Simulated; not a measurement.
# AlRh: heat capacity at 200 K and zero-point energy from three phonon band edges

## Problem

AlRh in the cubic CsCl-type structure has one aluminium and one rhodium atom in its cell. Its computed phonon spectrum has a gap between the acoustic and the optical branches. The heat capacity tells how much heat a temperature change takes, and the zero-point energy enters when the energies of competing phases are compared. Both normally require a sum over the whole spectrum. Here only three frequencies are to be used: the top of the acoustic branches and the two edges of the optical ones.

| quantity | symbol | value | unit | origin |
| --- | --- | --- | --- | --- |
| top of the acoustic branches | ν~_a | 221.1 | cm⁻¹ | computed [1] |
| bottom of the optical branches | ν~_1 | 259.3 | cm⁻¹ | computed [1] |
| top of the optical branches | ν~_2 | 412.9 | cm⁻¹ | computed [1] |
| temperature | T | 200 | K | chosen condition |
| highest second-lowest frequency over the computed wavevectors (about the top of the transverse acoustic branches) | ν~_TA | 201.0 | cm⁻¹ | computed [1] |
| arithmetic mean frequency of the whole spectrum | ⟨ν~⟩ | 236.9 | cm⁻¹ | computed [1] |

[1] Computed: unnamed code, DFT PBEsol, scalar-relativistic, plane waves, PAW.

Constants: hc/k_B = 1.4388 K per cm⁻¹; R = 8.3145 J/(mol K); 0.12398 meV per cm⁻¹.

The transverse acoustic top and the mean frequency are kept for judging the result. The starting structure came from the Materials Project. The frequencies were computed with the settings below; the last column refers to the electrons, and its entry means that the compound is a metal in this calculation.

The runs behind the computed values (settings):

| task | program | k mesh | q mesh or supercell | cutoff | occupations | volume an atom (Å³) | gap on the mesh (eV) |
| --- | --- | --- | --- | --- | --- | --- | --- |
| phonons by linear response | unnamed code | 12×12×12 | 4×4×4 | 420 eV | methfessel-paxton 0.15 eV | 13.125 | none |

1. Treat the acoustic branches as a Debye spectrum cut off at their top, and find their heat capacity at 200 K.
2. Replace the optical branches by one Einstein frequency, and find their heat capacity and the total.
3. Find the zero-point energy an atom.
4. Compare both results with the sum over the full harmonic spectrum. Does the comparison confirm the assumed shape of each half?

## Acoustic half: a Debye spectrum

Two atoms in the cell give six branches, three acoustic and three optical. Each group holds half of the modes, and so half of the classical heat capacity 3R a mole of atoms.

The first approximation is that the acoustic frequencies grow in proportion to the wavevector, up to a common cut-off ν̃_a. The number of modes below ν̃ then grows as ν̃³, and the normalised density of modes is 3ν̃²/ν̃_a³. Each mode contributes k_B t²eᵗ/(eᵗ − 1)², where t = hcν̃/(k_BT). Averaging over the density gives

C_a = (3R/2) × 3I/x_a³, with I = ∫₀^(x_a) t⁴eᵗ/(eᵗ − 1)² dt.

The reduced cut-off is

x_a = (hc/k_B) ν̃_a/T = 1.4388 × 221.1/200 = 1.591.

The integral is found by Simpson's rule with eight equal intervals:

Integrand t⁴eᵗ/(eᵗ − 1)² at 9 even points from 0 to the upper limit (arithmetic):

| t | integrand | Simpson weight |
| --- | --- | --- |
| 0 | 0 | 1 |
| 0.1989 | 0.03942 | 4 |
| 0.3977 | 0.1561 | 2 |
| 0.5966 | 0.3456 | 4 |
| 0.7955 | 0.6005 | 2 |
| 0.9944 | 0.9112 | 4 |
| 1.193 | 1.266 | 2 |
| 1.392 | 1.653 | 4 |
| 1.591 | 2.059 | 1 |

Each integrand is multiplied by its weight, the products are added, and the sum is multiplied by a third of the step, 0.1989/3. This gives I = 1.187, and

C_a = 1.5 × 8.3145 × 3 × 1.187/1.591³ = 11.03 J/(mol K).

At high temperature the integrand tends to t² and I to x_a³/3, so C_a tends to 3R/2, as it must.

## Optical half: one Einstein frequency

The second approximation gives all optical modes a single frequency. A rough rule from ionic crystals puts two transverse branches at the lower edge and one longitudinal branch at the upper:

ν̃_E = (2ν̃₁ + ν̃₂)/3 = (2 × 259.3 + 412.9)/3 = 310.5 cm⁻¹.

In a metal this rule loses its usual ground. The electrons screen the long-range field that splits longitudinal from transverse modes, and in this cubic structure the three optical modes at zero wavevector coincide. The width of the optical band comes from dispersion, and the 2:1 weighting is only a guess at the band's mean.

With this frequency,

x_E = 1.4388 × 310.5/200 = 2.234, exp(x_E) = 9.337,

C_o = (3R/2) x_E² exp(x_E)/(exp(x_E) − 1)²

C_o = 1.5 × 8.3145 × 2.234² × 9.337/8.337² = 8.361 J/(mol K).

The total is

C_V = 11.03 + 8.361 = 19.39 J/(mol K).

## Zero-point energy

Each mode holds half a quantum. The mean frequency of a Debye spectrum is ¾ of its cut-off, so an acoustic mode holds on average ⅜hcν̃_a and an optical one ½hcν̃_E. An atom has 3/2 modes of each kind:

Z = (3/2) hc (⅜ν̃_a + ½ν̃_E).

The bracket is

3/8 × 221.1 + 310.5/2 = 238.2 cm⁻¹,

which is also the model's mean frequency over all modes. Hence

Z = 1.5 × 0.12398 × 238.2 = 44.29 meV.

| step | symbol | value | unit |
| --- | --- | --- | --- |
| reduced acoustic cut-off | x_a | 1.591 | – |
| integral of t⁴eᵗ/(eᵗ − 1)² from 0 to the upper limit | I | 1.187 | – |
| acoustic heat capacity a mole of atoms | C_a | 11.03 | J/(mol K) |
| Einstein frequency | ν~_E | 310.5 | cm⁻¹ |
| reduced Einstein frequency | x_E | 2.234 | – |
| optical heat capacity | C_o | 8.361 | J/(mol K) |
| heat capacity | C_V | 19.39 | J/(mol K) |
| zero-point energy an atom | Z | 44.29 | meV |

## What the agreement tests

| quantity | estimate | reference | unit | estimate less reference |
| --- | --- | --- | --- | --- |
| heat capacity at 200 K, against the sum over the full harmonic spectrum | 19.39 | 19.42 (a) | J/(mol K) | −0.030 (−0.2 %) |
| zero-point energy an atom, against the sum over the full harmonic spectrum | 44.29 | 44.06 (a) | meV | +0.23 (+0.5 %) |

(a) Full calculation, as in [1].

The reference is the harmonic sum over the full spectrum from the same PBEsol calculation that gave the edges. The comparison therefore tests the simplified spectrum, not the computed frequencies.

Zero-point energy is proportional to the mean frequency, and the model's mean lies 1.3 cm⁻¹ above the computed 236.9 cm⁻¹. This accounts for the excess in Z. How the heat capacity responds to the frequencies follows from the logarithmic derivatives:

d ln C_a/d ln x_a = −3 + x_a⁵ exp(x_a)/[I (exp(x_a) − 1)²] ≈ −0.2

d ln C_o/d ln x_E = 2 + x_E − 2x_E exp(x_E)/(exp(x_E) − 1) ≈ −0.8

Weighted by the two contributions, a rise of 1 % in all frequencies lowers C_V by about 0.5 %. This holds for a uniform shift only; if the two halves err differently, each needs its own derivative.

The shape of each half is not confirmed. At every computed wavevector the two lowest frequencies stay at or below 201.0 cm⁻¹, yet the model lets all three acoustic branches reach 221.1 cm⁻¹. Giving two of the three Debye branches the lower cut-off would reduce the overall mean by about 5 cm⁻¹ and Z by about 0.9 meV, several times the actual miss and past the reference. An error of opposite sign must therefore be present. The full calculation shows it mainly in the optical half: the model's optical mean is about 6 cm⁻¹ too low, while its acoustic mean is about 9 cm⁻¹ too high. By the derivatives above, the first makes C_o too large and the second makes C_a too small, each by roughly 0.1 J/(mol K). The errors of the two halves thus nearly cancel in the heat capacity as well.

The optical weighting matters even more for the zero-point energy. Placing ν̃_E at the middle of the band would raise it by about 8 % and Z by about 2.4 meV. The close result thus owes something to a weighting that happens to suit this spectrum, and the same success cannot be assumed for another metal.

For the real material, errors in the computed frequencies count as well. If all of them were 3 % off, Z would change by 3 % and C_V by about 1.5 %, more than the misses in the table. A measured heat capacity at constant pressure also contains an electronic part and a contribution from thermal expansion, which neither side of the comparison includes. Far below this temperature the model loses its footing, because the lattice heat capacity then depends on the sound velocities, which the top of the acoustic band does not fix.

Measured cost of this study's runs, whether or not they are used above (PBEsol, AlRh, 2 atoms, k-mesh 12×12×12, cutoff 420 eV), all on 4 threads of Arm Neoverse V2, shared host:

| run | q-mesh | runs | wall time |
| --- | --- | --- | --- |
| cell relaxation | – | 2 | 1.6 to 2.3 s each |
| DFPT phonons | 4×4×4 | 1 | 1.8 min |
